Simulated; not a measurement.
# Magnetic state of FeCu2GeS4 from several starts

A self-consistent run ends on one state, which hangs on the start. Several orders of FeCu2GeS4 are therefore started and their energies compared.

Main program and level: unnamed code; PBEsol with U = 7.8 eV on Cu d and U = 5.85 eV on Fe d; plane-wave spin-polarised DFT, collinear, default PAW files, self-consistent single point.

Most raw output is cut from this account.

### 1. The structure

Symmetry: I-4, No. 82, tetragonal system. Conventional cell: a = 5.313 Å, b = 5.313 Å, c = 10.594 Å, α = 90.00°, β = 90.00°, γ = 90.00°. Nearest to Fe lie 4 S at 2.28 Å. Nearest to Cu lie 4 S at 2.30 Å. Cu has 4 S at 2.31 Å nearest. Ge has 4 S at 2.30 Å nearest. Nearest to S lie 1 Fe at 2.28 Å and 1 Ge at 2.30 Å and 2 Cu at 2.30 to 2.31 Å. Farther neighbours and most contacts between anions are not listed.

### 2. Order 1, typed as ferro +++

The first start has every moment pointing the same way.

File input.yaml:

```yaml
crystal:
  lattice:
    - [-2.656364, 2.656364, 5.296821]
    - [2.656364, -2.656364, 5.296821]
    - [2.656364, 2.656364, -5.296821]
  atoms:
    - { symbol: Fe, position: [0.75, 0.25, 0.5], spin: 4.0 }
    - { symbol: Cu, position: [0.25, 0.75, 0.5], spin: 1.0 }
    - { symbol: Cu, position: [0.0, 0.0, 0.0], spin: 1.0 }
    - { symbol: Ge, position: [0.5, 0.5, 0.0] }
    - { symbol: S, position: [0.123558, 0.126136, 0.501888] }
    - { symbol: S, position: [0.624248, 0.62167, 0.498112] }
    - { symbol: S, position: [0.37833, 0.876442, 0.002578] }
    - { symbol: S, position: [0.873864, 0.375752, 0.997422] }
magnetization:
  spin_polarized: true
kpoints:
  mp_grid: { grid: [8, 8, 8] }
hamiltonian:
  xc: pbesol
  hubbard:
    sites:
      - { species: Cu, l: d, u_eff: 7.8 }
      - { species: Fe, l: d, u_eff: 5.85 }
    projectors: ortho-atomic
scf:
  occupations: { method: fermi_dirac, width: 0.05 }
checkpoint:
  write: ground.run
  compress: false
  write_wavefunctions: false
  write_every: 100000
```

The run is started by

```bash
> dft run input.yaml --threads 4 --pin off --max-ram 8192MiB --backend cpu --events-out ev --progress --plain --runs-dir out
```

Elapsed: 3.9 min, on 4 threads of Arm Neoverse V1, shared host; peak memory 6 GiB; 15 min of CPU time.

Site moment by atom:

```
atom  site moment (μB)
 Fe1              3.38
 Cu2              0.02
 Cu3              0.02
 Ge4              0.01
  S5              0.03
  S6              0.03
  S7              0.03
  S8              0.03
```

The run ends ferromagnetic, with moments up to 3.38 μB; some typed moments fell under 0.15 μB.

### 3. Run 2 (ferri +−−)

Opposed moments come next; the k mesh has the same density, so that energies compare.

To compare like with like, the orbital state of the lowest run so far is carried over.

File input.yaml:

```yaml
crystal:
  lattice:
    - [-2.656364, 2.656364, 5.296821]
    - [2.656364, -2.656364, 5.296821]
    - [2.656364, 2.656364, -5.296821]
  atoms:
    - { symbol: Fe, position: [0.75, 0.25, 0.5], spin: 4.0 }
    - { symbol: Cu, position: [0.25, 0.75, 0.5], spin: -1.0 }
    - { symbol: Cu, position: [0.0, 0.0, 0.0], spin: -1.0 }
    - { symbol: Ge, position: [0.5, 0.5, 0.0] }
    - { symbol: S, position: [0.123558, 0.126136, 0.501888] }
    - { symbol: S, position: [0.624248, 0.62167, 0.498112] }
    - { symbol: S, position: [0.37833, 0.876442, 0.002578] }
    - { symbol: S, position: [0.873864, 0.375752, 0.997422] }
magnetization:
  spin_polarized: true
kpoints:
  mp_grid: { grid: [8, 8, 8] }
hamiltonian:
  xc: pbesol
  hubbard:
    occupation_matrices:
      a0_more:
        matrix:
          - [0.996, 0.0, 0.0, 0.0, 0.0]
          - [0.0, 0.9919, 0.0, 0.0, 0.0]
          - [0.0, 0.0, 0.9919, 0.0, 0.0]
          - [0.0, 0.0, 0.0, 0.9888, 0.0042]
          - [0.0, 0.0, 0.0, 0.0042, 0.9882]
      a0_less:
        matrix:
          - [0.0503, 0.0, 0.0, 0.0, 0.0]
          - [0.0, 0.142, 0.0, 0.0, 0.0]
          - [0.0, 0.0, 0.142, 0.0, 0.0]
          - [0.0, 0.0, 0.0, 0.8974, -0.2297]
          - [0.0, 0.0, 0.0, -0.2297, 0.1705]
      a1_more:
        matrix:
          - [0.993, 0.0, 0.0, 0.0, 0.0]
          - [0.0, 0.9885, 0.0, 0.0, 0.0]
          - [0.0, 0.0, 0.9885, 0.0, 0.0]
          - [0.0, 0.0, 0.0, 0.9902, -0.0035]
          - [0.0, 0.0, 0.0, -0.0035, 0.9869]
      a1_less:
        matrix:
          - [0.9921, 0.0, 0.0, 0.0, 0.0]
          - [0.0, 0.9848, 0.0, 0.0, 0.0]
          - [0.0, 0.0, 0.9848, 0.0, 0.0]
          - [0.0, 0.0, 0.0, 0.99, -0.0035]
          - [0.0, 0.0, 0.0, -0.0035, 0.9862]
      a2_more:
        matrix:
          - [0.9885, 0.0, 0.0, 0.0, 0.0]
          - [0.0, 0.9877, 0.0, 0.0, 0.0]
          - [0.0, 0.0, 0.9877, 0.0, 0.0]
          - [0.0, 0.0, 0.0, 0.9947, 0.0001]
          - [0.0, 0.0, 0.0, 0.0001, 0.989]
      a2_less:
        matrix:
          - [0.9885, 0.0, 0.0, 0.0, 0.0]
          - [0.0, 0.9861, 0.0, 0.0, 0.0]
          - [0.0, 0.0, 0.9861, 0.0, 0.0]
          - [0.0, 0.0, 0.0, 0.9939, 0.001]
          - [0.0, 0.0, 0.0, 0.001, 0.9851]
    sites:
      - { site: 0, l: d, u_eff: 5.85, starting_ns: [{ spin: up, occupation_matrix: a0_more }, { spin: down, occupation_matrix: a0_less }] }
      - { site: 1, l: d, u_eff: 7.8, starting_ns: [{ spin: up, occupation_matrix: a1_less }, { spin: down, occupation_matrix: a1_more }] }
      - { site: 2, l: d, u_eff: 7.8, starting_ns: [{ spin: up, occupation_matrix: a2_less }, { spin: down, occupation_matrix: a2_more }] }
    projectors: ortho-atomic
scf:
  occupations: { method: fermi_dirac, width: 0.05 }
  lower_state_search: "off"
checkpoint:
  write: ground.run
  compress: false
  write_wavefunctions: false
  write_every: 100000
```

Wall time 58 s (4 threads); peak memory 1.4 GiB; 3.7 min of CPU time.

Site moment by atom:

```
atom  site moment (μB)
 Fe1              3.38
 Cu2              0.02
 Cu3              0.02
 Ge4              0.01
  S5              0.03
  S6              0.03
  S7              0.03
  S8              0.03
```

The run ends ferromagnetic, with moments up to 3.38 μB; some typed moments fell under 0.15 μB.

### 4. Start 3: antiferro q=(0,0,1/2) +−−++−

Wavevectors q are in fractions of the reciprocal vectors of the first cell as typed.

The shells start from the occupation matrices of the lowest run so far, in the hope that the orders share one orbital state.

The cell is doubled to 16 atoms to hold this order.

input.yaml: that of step 3 with these lines changed.

```diff
@@ -4,12 +4,20 @@
     - [2.656364, -2.656364, 5.296821]
-    - [2.656364, 2.656364, -5.296821]
+    - [5.312728, 5.312728, -10.593642]
   atoms:
-    - { symbol: Fe, position: [0.75, 0.25, 0.5], spin: 4.0 }
-    - { symbol: Cu, position: [0.25, 0.75, 0.5], spin: -1.0 }
-    - { symbol: Cu, position: [0.0, 0.0, 0.0], spin: -1.0 }
+    - { symbol: Fe, position: [0.75, 0.25, 0.25], spin: 4.0 }
+    - { symbol: Fe, position: [0.75, 0.25, 0.75], spin: -4.0 }
+    - { symbol: Cu, position: [0.25, 0.75, 0.25], spin: -1.0 }
+    - { symbol: Cu, position: [0.25, 0.75, 0.75], spin: 1.0 }
+    - { symbol: Cu, position: [0.0, 0.0, 0.0], spin: 1.0 }
+    - { symbol: Cu, position: [0.0, 0.0, 0.5], spin: -1.0 }
     - { symbol: Ge, position: [0.5, 0.5, 0.0] }
-    - { symbol: S, position: [0.123558, 0.126136, 0.501888] }
-    - { symbol: S, position: [0.624248, 0.62167, 0.498112] }
-    - { symbol: S, position: [0.37833, 0.876442, 0.002578] }
-    - { symbol: S, position: [0.873864, 0.375752, 0.997422] }
+    - { symbol: Ge, position: [0.5, 0.5, 0.5] }
+    - { symbol: S, position: [0.123558, 0.126136, 0.250944] }
+    - { symbol: S, position: [0.123558, 0.126136, 0.750944] }
+    - { symbol: S, position: [0.624248, 0.62167, 0.249056] }
+    - { symbol: S, position: [0.624248, 0.62167, 0.749056] }
+    - { symbol: S, position: [0.37833, 0.876442, 0.001289] }
+    - { symbol: S, position: [0.37833, 0.876442, 0.501289] }
+    - { symbol: S, position: [0.873864, 0.375752, 0.498711] }
+    - { symbol: S, position: [0.873864, 0.375752, 0.998711] }
 magnetization:
@@ -17,3 +25,3 @@
 kpoints:
-  mp_grid: { grid: [8, 8, 8] }
+  mp_grid: { grid: [8, 8, 4] }
 hamiltonian:
@@ -66,4 +74,7 @@
       - { site: 0, l: d, u_eff: 5.85, starting_ns: [{ spin: up, occupation_matrix: a0_more }, { spin: down, occupation_matrix: a0_less }] }
-      - { site: 1, l: d, u_eff: 7.8, starting_ns: [{ spin: up, occupation_matrix: a1_less }, { spin: down, occupation_matrix: a1_more }] }
-      - { site: 2, l: d, u_eff: 7.8, starting_ns: [{ spin: up, occupation_matrix: a2_less }, { spin: down, occupation_matrix: a2_more }] }
+      - { site: 1, l: d, u_eff: 5.85, starting_ns: [{ spin: up, occupation_matrix: a0_less }, { spin: down, occupation_matrix: a0_more }] }
+      - { site: 2, l: d, u_eff: 7.8, starting_ns: [{ spin: up, occupation_matrix: a1_less }, { spin: down, occupation_matrix: a1_more }] }
+      - { site: 3, l: d, u_eff: 7.8, starting_ns: [{ spin: up, occupation_matrix: a1_more }, { spin: down, occupation_matrix: a1_less }] }
+      - { site: 4, l: d, u_eff: 7.8, starting_ns: [{ spin: up, occupation_matrix: a2_more }, { spin: down, occupation_matrix: a2_less }] }
+      - { site: 5, l: d, u_eff: 7.8, starting_ns: [{ spin: up, occupation_matrix: a2_less }, { spin: down, occupation_matrix: a2_more }] }
     projectors: ortho-atomic
```

Wall time 5 min (4 threads); peak memory 5.9 GiB; 20 min of CPU time.

Site moment by atom:

```
atom  site moment (μB)
 Fe1              3.37
 Fe2             -3.37
 Cu3              0.00
 Cu4              0.00
 Cu5              0.00
 Cu6              0.00
 Ge7              0.00
 Ge8              0.00
  S9              0.02
 S10             -0.02
 S11              0.02
 S12             -0.02
 S13              0.02
 S14             -0.02
 S15              0.02
 S16             -0.02
```

The run ends antiferromagnetic, with moments up to 3.37 μB; some typed moments fell under 0.15 μB, 0.395 meV an atom below the first run in free energy.

### 5. Order 4, typed as antiferro q=(1/2,1/2,1/2) +−+−+−

A self-consistent run from these starting moments shows which magnetic state they lead to.

The shells start from the occupation matrices of the lowest run so far, in the hope that the orders share one orbital state.

The cell is doubled to 16 atoms to hold this order.

This run holds the same structure in another cell (a 6.494 → 12.988 Å, b 6.494 → 10.594 Å, c 12.988 → 5.313 Å, α 131.7 → 90.0°, β 131.7 → 65.9°, γ 70.7 → 35.3°).

File input.yaml:

```yaml
crystal:
  lattice:
    - [-5.312728, 5.312728, 10.593642]
    - [0.0, 0.0, 10.593642]
    - [0.0, 5.312728, 0.0]
  atoms:
    - { symbol: Fe, position: [0.0, 0.25, 0.5], spin: 4.0 }
    - { symbol: Fe, position: [0.5, 0.25, 0.5], spin: -4.0 }
    - { symbol: Cu, position: [0.5, 0.75, 0.5], spin: 1.0 }
    - { symbol: Cu, position: [0.0, 0.75, 0.5], spin: -1.0 }
    - { symbol: Cu, position: [0.0, 0.0, 0.0], spin: 1.0 }
    - { symbol: Cu, position: [0.5, 0.0, 0.0], spin: -1.0 }
    - { symbol: Ge, position: [0.0, 0.5, 0.0] }
    - { symbol: Ge, position: [0.5, 0.5, 0.0] }
    - { symbol: S, position: [0.747767, 0.126136, 0.501888] }
    - { symbol: S, position: [0.247767, 0.126136, 0.501888] }
    - { symbol: S, position: [0.752233, 0.62167, 0.498112] }
    - { symbol: S, position: [0.252233, 0.62167, 0.498112] }
    - { symbol: S, position: [0.749655, 0.876442, 0.002578] }
    - { symbol: S, position: [0.249655, 0.876442, 0.002578] }
    - { symbol: S, position: [0.750345, 0.375752, 0.997422] }
    - { symbol: S, position: [0.250345, 0.375752, 0.997422] }
magnetization:
  spin_polarized: true
kpoints:
  mp_grid: { grid: [4, 8, 8] }
hamiltonian:
  xc: pbesol
  hubbard:
    occupation_matrices:
      a0_more:
        matrix:
          - [0.9959, 0.0, 0.0, 0.0, 0.0]
          - [0.0, 0.9918, 0.0, 0.0, 0.0]
          - [0.0, 0.0, 0.9917, 0.0, 0.0]
          - [0.0, 0.0, 0.0, 0.9887, 0.0043]
          - [0.0, 0.0, 0.0, 0.0043, 0.9881]
      a0_less:
        matrix:
          - [0.0508, 0.0, 0.0, 0.0002, 0.0001]
          - [0.0, 0.1426, 0.0008, -0.0002, 0.0]
          - [0.0, 0.0008, 0.1426, -0.0001, 0.0]
          - [0.0002, -0.0002, -0.0001, 0.8988, -0.2279]
          - [0.0001, 0.0, 0.0, -0.2279, 0.1698]
      a1_more:
        matrix:
          - [0.9926, 0.0, 0.0, -0.0002, -0.0003]
          - [0.0, 0.9861, 0.0016, 0.0, 0.0]
          - [0.0, 0.0016, 0.9874, 0.0, 0.0]
          - [-0.0002, 0.0, 0.0, 0.9902, -0.0035]
          - [-0.0003, 0.0, 0.0, -0.0035, 0.9867]
      a1_less:
        matrix:
          - [0.9925, 0.0, 0.0, 0.0002, 0.0003]
          - [0.0, 0.9873, -0.0016, 0.0, 0.0]
          - [0.0, -0.0016, 0.986, 0.0, 0.0]
          - [0.0002, 0.0, 0.0, 0.9901, -0.0036]
          - [0.0003, 0.0, 0.0, -0.0036, 0.9864]
      a2_more:
        matrix:
          - [0.9885, 0.0, -0.0002, 0.0, 0.0]
          - [0.0, 0.987, 0.0, 0.0004, -0.0008]
          - [-0.0002, 0.0, 0.9869, -0.0001, 0.0007]
          - [0.0, 0.0004, -0.0001, 0.9943, 0.0006]
          - [0.0, -0.0008, 0.0007, 0.0006, 0.987]
      a2_less:
        matrix:
          - [0.9885, 0.0, 0.0002, 0.0, 0.0]
          - [0.0, 0.987, 0.0, -0.0004, 0.0008]
          - [0.0002, 0.0, 0.9869, 0.0001, -0.0007]
          - [0.0, -0.0004, 0.0001, 0.9943, 0.0006]
          - [0.0, 0.0008, -0.0007, 0.0006, 0.987]
    sites:
      - { site: 0, l: d, u_eff: 5.85, starting_ns: [{ spin: up, occupation_matrix: a0_more }, { spin: down, occupation_matrix: a0_less }] }
      - { site: 1, l: d, u_eff: 5.85, starting_ns: [{ spin: up, occupation_matrix: a0_less }, { spin: down, occupation_matrix: a0_more }] }
      - { site: 2, l: d, u_eff: 7.8, starting_ns: [{ spin: up, occupation_matrix: a1_more }, { spin: down, occupation_matrix: a1_less }] }
      - { site: 3, l: d, u_eff: 7.8, starting_ns: [{ spin: up, occupation_matrix: a1_less }, { spin: down, occupation_matrix: a1_more }] }
      - { site: 4, l: d, u_eff: 7.8, starting_ns: [{ spin: up, occupation_matrix: a2_more }, { spin: down, occupation_matrix: a2_less }] }
      - { site: 5, l: d, u_eff: 7.8, starting_ns: [{ spin: up, occupation_matrix: a2_less }, { spin: down, occupation_matrix: a2_more }] }
    projectors: ortho-atomic
scf:
  occupations: { method: fermi_dirac, width: 0.05 }
  lower_state_search: "off"
checkpoint:
  write: ground.run
  compress: false
  write_wavefunctions: false
  write_every: 100000
```

Wall time 5.2 min (4 threads); peak memory 5.8 GiB.

The run ends antiferromagnetic, with moments up to 3.37 μB; some typed moments fell under 0.15 μB, 0.556 meV an atom below the first run in free energy.

### 6. Start 5: antiferro q=(1/2,1/2,1/2) +−−++−

The density is converged from the given moments; the state reached depends on that start.

To compare like with like, the orbital state of the lowest run so far is carried over.

This order needs a doubled cell of 16 atoms.

File input.yaml:

```yaml
crystal:
  lattice:
    - [-5.312728, 5.312728, 10.593642]
    - [0.0, 0.0, 10.593642]
    - [0.0, 5.312728, 0.0]
  atoms:
    - { symbol: Fe, position: [0.0, 0.25, 0.5], spin: 4.0 }
    - { symbol: Fe, position: [0.5, 0.25, 0.5], spin: -4.0 }
    - { symbol: Cu, position: [0.5, 0.75, 0.5], spin: -1.0 }
    - { symbol: Cu, position: [0.0, 0.75, 0.5], spin: 1.0 }
    - { symbol: Cu, position: [0.0, 0.0, 0.0], spin: 1.0 }
    - { symbol: Cu, position: [0.5, 0.0, 0.0], spin: -1.0 }
    - { symbol: Ge, position: [0.0, 0.5, 0.0] }
    - { symbol: Ge, position: [0.5, 0.5, 0.0] }
    - { symbol: S, position: [0.747767, 0.126136, 0.501888] }
    - { symbol: S, position: [0.247767, 0.126136, 0.501888] }
    - { symbol: S, position: [0.752233, 0.62167, 0.498112] }
    - { symbol: S, position: [0.252233, 0.62167, 0.498112] }
    - { symbol: S, position: [0.749655, 0.876442, 0.002578] }
    - { symbol: S, position: [0.249655, 0.876442, 0.002578] }
    - { symbol: S, position: [0.750345, 0.375752, 0.997422] }
    - { symbol: S, position: [0.250345, 0.375752, 0.997422] }
magnetization:
  spin_polarized: true
kpoints:
  mp_grid: { grid: [4, 8, 8] }
hamiltonian:
  xc: pbesol
  hubbard:
    occupation_matrices:
      a0_more:
        matrix:
          - [0.9959, 0.0, 0.0, 0.0, 0.0]
          - [0.0, 0.9918, 0.0, 0.0, 0.0]
          - [0.0, 0.0, 0.9918, 0.0, 0.0]
          - [0.0, 0.0, 0.0, 0.9886, 0.0044]
          - [0.0, 0.0, 0.0, 0.0044, 0.988]
      a0_less:
        matrix:
          - [0.0514, 0.0, 0.0, 0.0002, -0.0001]
          - [0.0, 0.1427, 0.0, 0.0, 0.0]
          - [0.0, 0.0, 0.1427, 0.0, 0.0]
          - [0.0002, 0.0, 0.0, 0.9009, -0.2247]
          - [-0.0001, 0.0, 0.0, -0.2247, 0.1684]
      a1_more:
        matrix:
          - [0.993, 0.0, 0.0, 0.0, 0.0]
          - [0.0, 0.9884, 0.0, 0.0, 0.0]
          - [0.0, 0.0, 0.9884, 0.0, 0.0]
          - [0.0, 0.0, 0.0, 0.9902, -0.0035]
          - [0.0, 0.0, 0.0, -0.0035, 0.9865]
      a1_less:
        matrix:
          - [0.9922, 0.0, 0.0, 0.0, 0.0]
          - [0.0, 0.9849, 0.0, 0.0, 0.0]
          - [0.0, 0.0, 0.9849, 0.0, 0.0]
          - [0.0, 0.0, 0.0, 0.9901, -0.0035]
          - [0.0, 0.0, 0.0, -0.0035, 0.9866]
      a2_more:
        matrix:
          - [0.9885, 0.0, 0.0, -0.0001, -0.0002]
          - [0.0, 0.9875, 0.0004, 0.0, 0.0]
          - [0.0, 0.0004, 0.9864, 0.0, 0.0]
          - [-0.0001, 0.0, 0.0, 0.9943, 0.0006]
          - [-0.0002, 0.0, 0.0, 0.0006, 0.987]
      a2_less:
        matrix:
          - [0.9885, 0.0, 0.0, 0.0001, 0.0002]
          - [0.0, 0.9864, -0.0004, 0.0, 0.0]
          - [0.0, -0.0004, 0.9875, 0.0, 0.0]
          - [0.0001, 0.0, 0.0, 0.9943, 0.0006]
          - [0.0002, 0.0, 0.0, 0.0006, 0.987]
    sites:
      - { site: 0, l: d, u_eff: 5.85, starting_ns: [{ spin: up, occupation_matrix: a0_more }, { spin: down, occupation_matrix: a0_less }] }
      - { site: 1, l: d, u_eff: 5.85, starting_ns: [{ spin: up, occupation_matrix: a0_less }, { spin: down, occupation_matrix: a0_more }] }
      - { site: 2, l: d, u_eff: 7.8, starting_ns: [{ spin: up, occupation_matrix: a1_less }, { spin: down, occupation_matrix: a1_more }] }
      - { site: 3, l: d, u_eff: 7.8, starting_ns: [{ spin: up, occupation_matrix: a1_more }, { spin: down, occupation_matrix: a1_less }] }
      - { site: 4, l: d, u_eff: 7.8, starting_ns: [{ spin: up, occupation_matrix: a2_more }, { spin: down, occupation_matrix: a2_less }] }
      - { site: 5, l: d, u_eff: 7.8, starting_ns: [{ spin: up, occupation_matrix: a2_less }, { spin: down, occupation_matrix: a2_more }] }
    projectors: ortho-atomic
scf:
  occupations: { method: fermi_dirac, width: 0.05 }
  lower_state_search: "off"
checkpoint:
  write: ground.run
  compress: false
  write_wavefunctions: false
  write_every: 100000
```

Wall time 2.8 min (4 threads); peak memory 4.1 GiB; 11 min of CPU time.

The run ends antiferromagnetic, with moments up to 3.37 μB; some typed moments fell under 0.15 μB, 0.556 meV an atom below the first run in free energy.

(Continued in part 2 of 2.)

[Logs and program files are shortened in this print: banners, set-up blocks, solver, clock and traceback lines can be left out without a mark of their own.]

[Logs are printed without paths, hosts, clocks, repeated set-up lines and the standing remarks that a program may print on its own settings, such as how far it seeks lower states.]

[Hosts, paths, dates, database ids (printed as entryN), source tags and the programs' standing remarks are cut or masked in the printed files.]

[Where a cell is said to come from a database of computed structures, the database is the Materials Project.]
